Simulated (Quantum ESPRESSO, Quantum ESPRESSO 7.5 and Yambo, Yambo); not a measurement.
## Excitons of RbCl (Fm-3m) on ever denser meshes

How far does the k mesh set the exciton binding of RbCl (Fm-3m)?

Program: Quantum ESPRESSO 7.5 and Yambo 5.3.0. Level of theory: PBE and many-body steps on it, plane waves. Results are calculated unless marked as measured.

### 1. Starting point

The structure is cubic, space group Fm-3m (No. 225). Conventional cell: a = 6.579 Å, b = 6.579 Å, c = 6.579 Å, α = 90.00°, β = 90.00°, γ = 90.00°. Nearest to Rb lie 6 Cl at 3.29 Å. Nearest to Cl lie 6 Rb at 3.29 Å. Farther neighbours and most contacts between anions are not listed.

The cell and positions come from the Crystallography Open Database and are kept as given unless a step says otherwise.

### 2. Empty states on the mesh, 4×4×4 mesh, 169 bands

This step: Quantum ESPRESSO 7.5; DFT, PBE, plane waves, norm-conserving pseudopotentials.

The sums over transitions need many empty states on a uniform mesh; this step solves for them.

File pw.in:

```
&control
  calculation = 'nscf'
  prefix = 'x'
  outdir = 'o'
  pseudo_dir = 'pseudo'
/
&system
  ibrav = 0
  nat = 2
  ntyp = 2
  ecutwfc = 50.0
  nbnd = 169
  force_symmorphic = .true.
/
&electrons
  conv_thr = 1e-9
  electron_maxstep = 80
  diago_full_acc = .true.
  diago_thr_init = 5e-6
/
ATOMIC_SPECIES
  Rb 85.468 Rb.upf
  Cl 35.45 Cl.upf
CELL_PARAMETERS angstrom
  -0.0000000000 3.2895000000 3.2895000000
  3.2895000000 -0.0000000000 3.2895000000
  3.2895000000 3.2895000000 -0.0000000000
ATOMIC_POSITIONS crystal
  Rb 0.0000000000 0.0000000000 0.0000000000
  Cl 0.5000000000 0.5000000000 0.5000000000
K_POINTS automatic
  4 4 4 0 0 0
```

Command:

```sh
$ OMP_NUM_THREADS=1 mpirun -n 4 pw.x -nk 4 -in pw.in > pw.out
```

The log of the run:

```text
Program PWSCF v.7.5 starts

     This program is part of the open-source Quantum ESPRESSO suite
     for quantum simulation of materials; please cite
         "P. Giannozzi et al., J. Phys.:Condens. Matter 21 395502 (2009);
         "P. Giannozzi et al., J. Phys.:Condens. Matter 29 465901 (2017);
         "P. Giannozzi et al., J. Chem. Phys. 152 154105 (2020);
     in publications or presentations arising from this work. More details at

     Atomic positions and unit cell read from directory:
     o/x.save/

     Message from routine setup:
[...]
98.4239

          k =-0.3536-0.3536 0.3536 (  2884 PWs)   bands (ev):

[...]
52.4359  52.7391  55.5416  55.5416  56.5941  56.5941  56.8738  56.8738
     [... 10 further rows ...]
    94.7462  94.7462  94.8228  95.1844  95.8485  95.8485  98.0613  98.0613
    98.0763

          k = 0.3536 0.0000 0.0000 (  2858 PWs)   bands (ev):

     [... further k-points ...]

     highest occupied, lowest unoccupied level (ev):     1.0594    6.0622

     XML data file, pseudopotentials, collected wavefunctions

=------------------------------------------------------------------------------=
   JOB DONE.
=------------------------------------------------------------------------------=
```

Run time: 9.7 s. Hardware: 4 MPI ranks of Arm Neoverse V2, shared host; peak memory 0.36 GiB; 39 s of CPU time.

Numbers from this step:

```
gap                                                           : 5.003 eV
k of the valence top                                          : 0, 0, 0
k of the conduction bottom                                    : 0, 0, 0
least direct gap                                              : 5.003 eV
k points computed                                             : 8
lowest point of the top converged band, above the valence top : 94.4800 eV
```

On this mesh the gap is 5.003 eV.

The density comes from a self-consistent run that is not shown.

### 3. Conversion and set-up

This step: Yambo 5.3.0; conversion and set-up on PBE, plane waves, norm-conserving pseudopotentials.

The states are converted to the many-body program's format and the q mesh is built.

Command:

```sh
$ (cd o/x.save; p2y > p2y.log; mv SAVE ../..); yambo > setup.log
```

The log of the run:

```text
 Yambo, version 5.3.0

 [02] CORE Variables Setup
 =========================

  [02.01] Unit cells
  ==================

  Cell kind             :  FCC
  Atoms in the cell     :  Rb  Cl
  number of Rb atoms    :  1
  number of Cl atoms    :  1

  List of atomic masses
  Mass of Rb    :  85.46800
  Mass of Cl    :  35.45000

  List of atomic coordinates    : [cc]
  Rb1       :  0.000000  0.000000  0.000000  order 1
  Cl1       :  6.216254  6.216254  6.216254  order 2

  Alat factors          :  6.216254  6.216254  6.216254 [a.u.]
  Direct lattice volume :  480.4147 [a.u.]
[...]
==========================================

 IBZ Q-points                                      :   8
 BZ  Q-points                                      :   64

 K/Q-points units:
 rlu = crystal or reduced units; cc = cartesian coordinates; iku = interal k-units

 Q [1]          [rlu]:  0.000000  0.000000  0.000000
 Q [2]          [rlu]: -0.83742E-17 -0.83742E-17  0.25000
 Q [3]          [rlu]:  0.16748E-16  0.16748E-16 -0.50000
[...]
Q [7]          [rlu]:  0.19834E-16 -0.50000     -0.50000
 Q [8]          [rlu]:  0.250000 -0.500000 -0.250000

  [03.01] X indexes
  =================

   [03.01.01] Sigma indexes
   ========================

 [06] Game Over & Game summary
```

### 4. Screening and self-energy, 4×4×4 mesh, 169 bands, screening to 163.3 eV

G0W0 replaces the xc potential by the self-energy, built once from these orbitals. Only a window of levels is corrected, while the sums run over the empty bands that the input names.

This step: G0W0 on PBE, plane waves, norm-conserving pseudopotentials.

File gw1.in:

```
HF_and_locXC
gw0
dyson
ppa
em1d
rim_cut
RandQpts= 1000000
RandGvec= 1 RL
EXXRLvcs= 50 Ry
VXCRLvcs= 200 Ry
Chimod= "HARTREE"
% BndsRnXp
 1 | 169 |
%
NGsBlkXp= 12 Ry
% LongDrXp
 1 | 1 | 1 |
%
% GbndRnge
 1 | 169 |
%
DysSolver= "n"
ExtendOut
PPAPntXp= 27.21138 eV
% QPkrange
 1 | 1 | 7 | 10 |
%
```

Command:

```sh
$ OMP_NUM_THREADS=1 mpirun -n 4 yambo -F gw1.in -J gw1 -C gw1 > gw1.log
```

The log of the run:

```text
 Yambo, version 5.3.0

 [02] CORE Variables Setup
 =========================

  [... cell, symmetries and grids as in the set-up ...]

  [02.05] Energies & Occupations
  ==============================

  [X] === General ===
  [X] Electronic Temperature                        :  0.000000  0.000000 [eV K]
  [X] Bosonic    Temperature                        :  0.000000  0.000000 [eV K]
  [X] Finite Temperature mode                       : no
  [X] El. density                                   :  0.22475E+24 [cm-3]
[...]
Sx RL components                                 :  2891

   QP @ state[ 1 ] K range                          :  1  1
   QP @ state[ 1 ] b range                          :   7  10
   GF energies kind                                 : Perdew, Burke & Ernzerhof(X)+Perdew, Burke & Ernzerhof(C)
   GF WF`s kind                                     : Perdew, Burke & Ernzerhof(X)+Perdew, Burke & Ernzerhof(C)
   Xs energies kind                                 : Perdew, Burke & Ernzerhof(X)+Perdew, Burke & Ernzerhof(C)
   Xs WF`s kind                                     : Perdew, Burke & Ernzerhof(X)+Perdew, Burke & Ernzerhof(C)

 [11] Game Over & Game summary
```

This step gave:

```
G0W0 gap on the points computed              : 7.809 eV
starting gap on the mesh                     : 5.003 eV
k of the valence top                         : 0, 0, 0
k of the conduction bottom                   : 0, 0, 0
least direct G0W0 gap on the computed points : 7.809 eV
```

The gap on the mesh goes from 5.00 eV to 7.81 eV, a correction of +2.81 eV.

The gap opens by 2.806 eV; the next steps shift the empty bands rigidly by 2.806 eV.

### 5. Empty states on the mesh, 4×4×4 mesh, 24 bands

This step: Quantum ESPRESSO 7.5; DFT, PBE, plane waves, norm-conserving pseudopotentials.

Edit pw.in of step 2 so:

```diff
@@ -11,3 +11,3 @@
   ecutwfc = 50.0
-  nbnd = 169
+  nbnd = 24
   force_symmorphic = .true.
```

Command:

```sh
$ OMP_NUM_THREADS=1 mpirun -n 4 pw.x -nk 4 -in pw.in > pw.out
```

The log of the run:

```text
[banner, memory and clock lines left out]
Program PWSCF v.7.5 starts

     Atomic positions and unit cell read from directory:
     o/x.save/

     Message from routine setup:
     using ibrav=0 with symmetry is DISCOURAGED, use correct ibrav instead

     G-vector sticks info

     bravais-lattice index     =            0
     lattice parameter (alat)  =       8.7911  a.u.
     unit-cell volume          =     480.4147 (a.u.)^3
     number of atoms/cell      =            2
     number of atomic types    =            2
     number of electrons       =        16.00
[...]
6.0622   9.0467   9.0467   9.0467  10.0184  10.0184  13.1512  17.8235
    17.8235  17.8235  19.2778  19.2779  19.2779  20.7039  20.7040  20.7040

          k = 0.1768 0.1768-0.1768 (  2872 PWs)   bands (ev):

[...]
k =-0.3536-0.3536 0.3536 (  2884 PWs)   bands (ev):

[...]
8.8066   9.0408  11.2193  11.2193  12.3590  12.3590  13.1060  13.1655
    13.1655  15.1288  15.2954  15.2954  19.4191  20.4985  22.1579  22.1579

          k = 0.3536 0.0000 0.0000 (  2858 PWs)   bands (ev):

     [... further k-points ...]

     highest occupied, lowest unoccupied level (ev):     1.0594    6.0622

     XML data file, pseudopotentials, collected wavefunctions
```

Wall time 1.8 s (4 MPI ranks); peak memory 0.05 GiB; 6.9 s of CPU time.

This step gave:

```yaml
gap: 5.003 eV
k_of_the_valence_top: 0, 0, 0
k_of_the_conduction_bottom: 0, 0, 0
least_direct_gap: 5.003 eV
k_points_computed: 8
lowest_point_of_the_top_converged_band_above_the_valence_top: 19.64 eV
```

On this mesh the gap is 5.003 eV.

### 6. Conversion and set-up

This step: Yambo 5.3.0; conversion and set-up on PBE, plane waves, norm-conserving pseudopotentials.

Command:

```sh
$ (cd o/x.save; p2y > p2y.log; mv SAVE ../..); yambo > setup.log
```

The log of the run:

```text
 Yambo, version 5.3.0

 [02] CORE Variables Setup
 =========================

  [02.01] Unit cells
  ==================

  Cell kind             :  FCC
  Atoms in the cell     :  Rb  Cl
  number of Rb atoms    :  1
  number of Cl atoms    :  1

  List of atomic masses
  Mass of Rb    :  85.46800
  Mass of Cl    :  35.45000

  List of atomic coordinates    : [cc]
  Rb1       :  0.000000  0.000000  0.000000  order 1
  Cl1       :  6.216254  6.216254  6.216254  order 2

  Alat factors          :  6.216254  6.216254  6.216254 [a.u.]
  Direct lattice volume :  480.4147 [a.u.]
[...]
==========================================

 IBZ Q-points                                      :   8
 BZ  Q-points                                      :   64

 K/Q-points units:
 rlu = crystal or reduced units; cc = cartesian coordinates; iku = interal k-units

 Q [1]          [rlu]:  0.000000  0.000000  0.000000
 Q [2]          [rlu]: -0.83742E-17 -0.83742E-17  0.25000
 Q [3]          [rlu]:  0.16748E-16  0.16748E-16 -0.50000
[...]
Q [7]          [rlu]:  0.19834E-16 -0.50000     -0.50000
 Q [8]          [rlu]:  0.250000 -0.500000 -0.250000

  [03.01] X indexes
  =================

   [03.01.01] Sigma indexes
   ========================

 [06] Game Over & Game summary
```

(Part 1 of 4 ends here.)

[Paths, hosts, dates, memory and timing lines, banners, echoed tables and standing remarks are left out of the program output.]

[Logs are printed without paths, hosts, clocks, repeated set-up lines and the standing remarks that a program may print on its own settings, such as how far it seeks lower states.]

[Runs of the session that timed out or met a known fault of the program may be left out.]

[Hosts, paths, dates, database ids (printed as entryN), source tags and the programs' standing remarks are cut or masked in the printed files.]
